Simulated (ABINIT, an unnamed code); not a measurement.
# Au (Gold): electron-phonon coupling

Aim: phonons of metallic Au (Gold) and how strongly they couple to the electrons.

Program: ABINIT 10.8.3. Level of theory: DFT PBE, scalar-relativistic, plane waves, PseudoDojo norm-conserving pseudopotentials. Results are calculated unless marked as measured.

The database entry behind the starting cell differs from later determinations by our own check (0.1 to 0.3 % short, probably kX units), so it need not match the best structure at ambient conditions.

## 1. Starting point

It takes space group Fm-3m (No. 225, cubic). The conventional cell has a = 4.070 Å, b = 4.070 Å, c = 4.070 Å, α = 90.00°, β = 90.00°, γ = 90.00°. Nearest to Au lie 12 Au at 2.88 Å.

Coordinates:

```cif
data_structure
_symmetry_space_group_name_H-M 'P 1'
_symmetry_Int_Tables_number 1
_cell_length_a 2.8779
_cell_length_b 2.8779
_cell_length_c 2.8779
_cell_angle_alpha 60.000
_cell_angle_beta 60.000
_cell_angle_gamma 60.000
_cell_volume 16.85
loop_
_atom_site_label
_atom_site_type_symbol
_atom_site_fract_x
_atom_site_fract_y
_atom_site_fract_z
_atom_site_occupancy
Au1 Au 0.00000 0.00000 0.00000 1
```

## 2. A probe with smearing

A first run with smearing and empty bands tells whether the crystal has a gap, which decides between fixed occupations and smearing later on.

Contents of probe.abi:

```
# ground state
tolvrs 1.0d-08
prtden 1
prtwf 1

# basis, mesh and filling
ecut 32.0
ngkpt 8 8 8
nshiftk 1
shiftk 0.0 0.0 0.0
istwfk *1
occopt 7
tsmear 0.005
nband 16
nstep 100
diemac 9.0
prtebands 0
prtgsr 0

# cell and atoms
acell 3*1.0 Angstrom
rprim 
    0.0 2.035 2.035
    2.035 0.0 2.035
    2.035 2.035 0.0
ntypat 1
znucl 79
natom 1
typat 1
xred 
    0.0 0.0 0.0
pp_dirpath "./pseudo"
pseudos "Au.upf"
```

Run with:

```sh
> OMP_NUM_THREADS=1 mpirun -n 16 abinit probe.abi > probe.log
```

Numbers of over 12 decimals in the logs are rounded to 6 here.

probe.abo, the main output file:

```text
[banners, grids, parts of the stress and lines that vanish by symmetry left out]
- input  file    -> probe.abi
- output file    -> probe.abo
- root for input  files -> probei
[...]
Symmetries : space group Fm -3 m (#225); Bravais cF (face-center cubic)
[...]
mpw =         995          nfft =       27000          nkpt =          29
[...]
== DATASET  1 ==================================================================
[...]
-    --> not optimal distribution: autoparal keyword recommended in input file <--
[...]
cutoff_energies: {ecut:  32.0, pawecutdg:  -1.0, }
[...]
ETOT  1  -148.15218430657    -1.482E+02 9.066E-02 5.043E+01
 ETOT  2  -148.18402116937    -3.184E-02 1.666E-02 4.402E+01
 ETOT  3  -148.19654722119    -1.253E-02 7.134E-03 3.386E-02
 ETOT  4  -148.19656529774    -1.808E-05 1.275E-03 2.920E-04
 ETOT  5  -148.19656534466    -4.692E-08 3.760E-04 1.053E-05
 ETOT  6  -148.19656534687    -2.208E-09 6.185E-04 4.330E-08
 ETOT  7  -148.19656534688    -1.216E-11 9.776E-05 3.915E-10
 At SCF step    7       vres2   =  3.92E-10 < tolvrs=  1.00E-08 =>converged.
[...]
sigma(1 1)= -3.29578616E-04  sigma(3 2)=  0.00000000E+00
  sigma(2 2)= -3.29578616E-04  sigma(3 1)=  0.00000000E+00
  sigma(3 3)= -3.29578616E-04  sigma(2 1)=  0.00000000E+00
[...]
convergence: {deltae: -1.216E-11, res2:  3.915E-10, residm:  9.776E-05, diffor: null, }
etotal    :  -1.48196565E+02
[...]
sigma(1 1)= -3.29578616E-04  sigma(3 2)=  0.00000000E+00
  sigma(2 2)= -3.29578616E-04  sigma(3 1)=  0.00000000E+00
  sigma(3 3)= -3.29578616E-04  sigma(2 1)=  0.00000000E+00
[...]
- sigma(1 1)= -9.69653766E+00  sigma(3 2)=  0.00000000E+00
- sigma(2 2)= -9.69653766E+00  sigma(3 1)=  0.00000000E+00
- sigma(3 3)= -9.69653766E+00  sigma(2 1)=  0.00000000E+00
[...]
fcart     -0.0000000000E+00 -0.0000000000E+00 -0.0000000000E+00
           strten     -3.2957861620E-04 -3.2957861620E-04 -3.2957861620E-04
================================================================================

[key lines of the parts left out:]
pressure_GPa:   9.6965E+00
```

Wall time 2.6 s (16 MPI ranks of Arm Neoverse V1, shared host); 40 s of CPU time.

Read from the output:

- volume per atom: 16.85 Å³
- pressure: 9.697 GPa
- gap on the k-mesh: 0 eV

No gap opens on this mesh, so smearing is kept; the printed pressure holds the stress of the finite basis too.

## 3. Relaxation

The harmonic expansion needs vanishing forces, and a free crystal bears no stress, so cell and atoms are brought to rest. Stress is more sensitive to the basis than forces are: the last 3 Ha under the cutoff are smoothed with ecutsm, and the cutoff is raised above that of the later runs.

Contents of relax.abi:

```
# relaxation
ionmov 2
optcell 2
dilatmx 1.08
ntime 40
tolmxf 1.0d-05
tolvrs 1.0d-14
prtwf 0
prtden 0
chksymtnons 0

# basis, mesh and filling
ecut 40.0
ecutsm 3.0
ngkpt 12 12 12
nshiftk 1
shiftk 0.0 0.0 0.0
istwfk *1
occopt 7
tsmear 0.01
nband 16
nstep 100
diemac 1000000.0
prtebands 0
prtgsr 0

# cell and atoms
acell 3*1.0 Angstrom
rprim 
    0.0 2.035 2.035
    2.035 0.0 2.035
    2.035 2.035 0.0
ntypat 1
znucl 79
natom 1
typat 1
xred 
    0.0 0.0 0.0
pp_dirpath "./pseudo"
pseudos "Au.upf"
```

Run with:

```sh
> OMP_NUM_THREADS=1 mpirun -n 16 abinit relax.abi > relax.log
```

relax.abo, the main output file:

```text
[banners, grids, parts of the stress and lines that vanish by symmetry left out]
- input  file    -> relax.abi
- output file    -> relax.abo
- root for input  files -> relaxi
[...]
Symmetries : space group Fm -3 m (#225); Bravais cF (face-center cubic)
[...]
mpw =        1759          nfft =       46656          nkpt =          72
[...]
== DATASET  1 ==================================================================
[...]
cutoff_energies: {ecut:  40.0, pawecutdg:  -1.0, }
[...]
ETOT  1  -148.15362774655    -1.482E+02 1.147E-01 8.338E+01
 ETOT  2  -148.18870243689    -3.507E-02 2.884E-02 5.802E+01
 ETOT  3  -148.19837634277    -9.674E-03 2.407E-03 9.040E-03
 ETOT  4  -148.19837891073    -2.568E-06 2.090E-03 6.115E-04
 ETOT  5  -148.19837896699    -5.626E-08 4.097E-03 6.426E-06
[...]
At SCF step    9       vres2   =  7.63E-16 < tolvrs=  1.00E-14 =>converged.
[...]
sigma(1 1)= -3.54797156E-04  sigma(3 2)=  0.00000000E+00
  sigma(2 2)= -3.54797156E-04  sigma(3 1)=  0.00000000E+00
  sigma(3 3)= -3.54797156E-04  sigma(2 1)=  0.00000000E+00
[...]
convergence: {deltae: -5.684E-12, res2:  7.631E-16, residm:  1.415E-04, diffor: null, }
etotal    :  -1.48198379E+02
[...]
ETOT  1  -148.17156881722    -1.482E+02 2.767E-04 1.795E+02
[...]
At SCF step   10       vres2   =  4.47E-17 < tolvrs=  1.00E-14 =>converged.
[...]
sigma(1 1)= -1.58010033E-04  sigma(3 2)=  0.00000000E+00
  sigma(2 2)= -1.58010033E-04  sigma(3 1)=  0.00000000E+00
  sigma(3 3)= -1.58010033E-04  sigma(2 1)=  0.00000000E+00
[...]
convergence: {deltae: -1.421E-13, res2:  4.468E-17, residm:  5.384E-06, diffor: null, }
etotal    :  -1.48199308E+02
[...]
ETOT  1  -148.17858375205    -1.482E+02 8.449E-05 1.333E+02
[...]
At SCF step   10       vres2   =  5.10E-17 < tolvrs=  1.00E-14 =>converged.
[...]
sigma(1 1)= -1.77020428E-05  sigma(3 2)=  0.00000000E+00
  sigma(2 2)= -1.77020428E-05  sigma(3 1)=  0.00000000E+00
  sigma(3 3)= -1.77020428E-05  sigma(2 1)=  0.00000000E+00
[...]
convergence: {deltae:  2.899E-12, res2:  5.096E-17, residm:  1.596E-05, diffor: null, }
etotal    :  -1.48199581E+02
[...]
ETOT  1  -148.19923971138    -1.482E+02 1.585E-05 2.190E+00
[...]
At SCF step    9       vres2   =  3.55E-17 < tolvrs=  1.00E-14 =>converged.
[...]
sigma(1 1)= -1.10583650E-06  sigma(3 2)=  0.00000000E+00
  sigma(2 2)= -1.10583650E-06  sigma(3 1)=  0.00000000E+00
  sigma(3 3)= -1.10583650E-06  sigma(2 1)=  0.00000000E+00
[...]
convergence: {deltae:  3.013E-12, res2:  3.546E-17, residm:  1.817E-06, diffor: null, }
etotal    :  -1.48199585E+02
[...]
ETOT  1  -148.19958299341    -1.482E+02 1.536E-06 9.742E-03
[...]
ETOT  7  -148.19958452630    -8.072E-12 2.343E-06 2.824E-14
 ETOT  8  -148.19958452630     8.811E-13 6.271E-07 6.043E-17
 At SCF step    8       vres2   =  6.04E-17 < tolvrs=  1.00E-14 =>converged.
[...]
sigma(1 1)= -8.72320414E-09  sigma(3 2)=  0.00000000E+00
  sigma(2 2)= -8.72320415E-09  sigma(3 1)=  0.00000000E+00
  sigma(3 3)= -8.72320412E-09  sigma(2 1)=  0.00000000E+00
[...]
convergence: {deltae:  8.811E-13, res2:  6.043E-17, residm:  6.271E-07, diffor: null, }
etotal    :  -1.48199585E+02
[...]
At Broyd/MD step   5, gradients are converged :
[...]
sigma(1 1)= -8.72320414E-09  sigma(3 2)=  0.00000000E+00
  sigma(2 2)= -8.72320415E-09  sigma(3 1)=  0.00000000E+00
  sigma(3 3)= -8.72320412E-09  sigma(2 1)=  0.00000000E+00
[...]
- sigma(1 1)= -2.56645526E-04  sigma(3 2)=  0.00000000E+00
- sigma(2 2)= -2.56645527E-04  sigma(3 1)=  0.00000000E+00
- sigma(3 3)= -2.56645526E-04  sigma(2 1)=  0.00000000E+00
[...]
fcart     -0.0000000000E+00 -0.0000000000E+00 -0.0000000000E+00
           strten     -8.7232041382E-09 -8.7232041521E-09 -8.7232041243E-09
================================================================================

[key lines of the parts left out:]
pressure_GPa:   2.5665E-04
Total energy (etotal) [Ha]= -1.48199584526297E+02
```

It took 26 s on 16 MPI ranks; 7 min of CPU time.

Relaxation path:

| step | energy less that of the first step (eV) | largest force (eV/Å) | volume (Å³) |
| --- | --- | --- | --- |
| 1 | 0.0000 | 0.0000 | 16.85 |
| 2 | -0.0253 | 0.0000 | 17.40 |
| 3 | -0.0327 | 0.0000 | 17.87 |
| 4 | -0.0328 | 0.0000 | 17.93 |
| 5 | -0.0328 | 0.0000 | 17.94 |

| conventional cell, symmetrised | before | after | change |
| --- | --- | --- | --- |
| a (Å) | 4.070 | 4.155 | +2.1 % |
| b (Å) | 4.070 | 4.155 | +2.1 % |
| c (Å) | 4.070 | 4.155 | +2.1 % |
| volume (Å³/atom) | 16.85 | 17.94 | +6.4 % |

Final coordinates:

```xyz
1
Lattice="0.0000 2.0776 2.0776 2.0776 0.0000 2.0776 2.0776 2.0776 0.0000" Properties=species:S:1:pos:R:3 pbc="T T T"
Au    0.0000    0.0000    0.0000
```

Numbers from this step:

```yaml
volume_per_atom: 17.94 Å³
pressure: 2.57e-4 GPa
```

The volume changes by +6.4 % in this run and stands +6.4 % from the first cell.

## 4. Self-consistent run for the response

The response is built on these wavefunctions, so the potential is converged far more tightly than an energy would need. Smearing stays on, as the first look found no gap above 0.3 eV.

Contents of gs.abi:

```
# ground state
tolvrs 1.0d-16
prtden 1
prtwf 1

# basis, mesh and filling
ecut 32.0
ngkpt 12 12 12
nshiftk 1
shiftk 0.0 0.0 0.0
istwfk *1
occopt 7
tsmear 0.01
nband 16
nstep 100
diemac 1000000.0
prtebands 0
prtgsr 0

# cell and atoms
acell 3*1.0 Angstrom
rprim 
    0.0 2.07764838 2.07764838
    2.07764838 0.0 2.07764838
    2.07764838 2.07764838 0.0
ntypat 1
znucl 79
natom 1
typat 1
xred 
    0.0 0.0 0.0
pp_dirpath "./pseudo"
pseudos "Au.upf"
```

Run with:

```sh
> OMP_NUM_THREADS=1 mpirun -n 16 abinit gs.abi > gs.log
```

gs.abo, the main output file:

```text
[banners, grids, parts of the stress and lines that vanish by symmetry left out]
- input  file    -> gs.abi
- output file    -> gs.abo
- root for input  files -> gsi
[...]
Symmetries : space group Fm -3 m (#225); Bravais cF (face-center cubic)
[...]
mpw =        1063          nfft =       27000          nkpt =          72
[...]
== DATASET  1 ==================================================================
[...]
cutoff_energies: {ecut:  32.0, pawecutdg:  -1.0, }
[...]
ETOT  1  -148.15795148453    -1.482E+02 1.160E-01 4.964E+01
 ETOT  2  -148.18763233407    -2.968E-02 1.153E-02 3.805E+01
 ETOT  3  -148.19908999349    -1.146E-02 2.433E-03 9.836E-03
 ETOT  4  -148.19909351847    -3.525E-06 1.251E-03 3.403E-04
 ETOT  5  -148.19909357244    -5.397E-08 5.220E-04 5.396E-06
[...]
ETOT  9  -148.19909357297    -3.553E-12 1.067E-04 4.092E-15
 ETOT 10  -148.19909357297    -1.165E-12 2.242E-05 1.429E-17
 At SCF step   10       vres2   =  1.43E-17 < tolvrs=  1.00E-16 =>converged.
[...]
sigma(1 1)=  5.32752415E-05  sigma(3 2)=  0.00000000E+00
  sigma(2 2)=  5.32752415E-05  sigma(3 1)=  0.00000000E+00
  sigma(3 3)=  5.32752415E-05  sigma(2 1)=  0.00000000E+00
[...]
convergence: {deltae: -1.165E-12, res2:  1.429E-17, residm:  2.242E-05, diffor: null, }
etotal    :  -1.48199094E+02
[...]
sigma(1 1)=  5.32752415E-05  sigma(3 2)=  0.00000000E+00
  sigma(2 2)=  5.32752415E-05  sigma(3 1)=  0.00000000E+00
  sigma(3 3)=  5.32752415E-05  sigma(2 1)=  0.00000000E+00
[...]
- sigma(1 1)=  1.56741172E+00  sigma(3 2)=  0.00000000E+00
- sigma(2 2)=  1.56741172E+00  sigma(3 1)=  0.00000000E+00
- sigma(3 3)=  1.56741172E+00  sigma(2 1)=  0.00000000E+00
[...]
fcart     -0.0000000000E+00 -0.0000000000E+00 -0.0000000000E+00
           strten      5.3275241515E-05  5.3275241515E-05  5.3275241515E-05
================================================================================

[key lines of the parts left out:]
pressure_GPa:  -1.5674E+00
```

Wall time 5 s (16 MPI ranks).

Read from the output:

- pressure: -1.567 GPa

The cell stands at -1.6 GPa: the relaxation ran with a smoothed and higher cutoff, and the difference is a stress of the finite basis.

[end of part 1 of 7]

[Host names and launcher messages were left out of these logs when they were recorded.]

[Logs are printed without paths, hosts, clocks, repeated set-up lines and the standing remarks that a program may print on its own settings, such as how far it seeks lower states.]

[Hosts, paths, dates, database ids (printed as entryN), source tags and the programs' standing remarks are cut or masked in the printed files.]
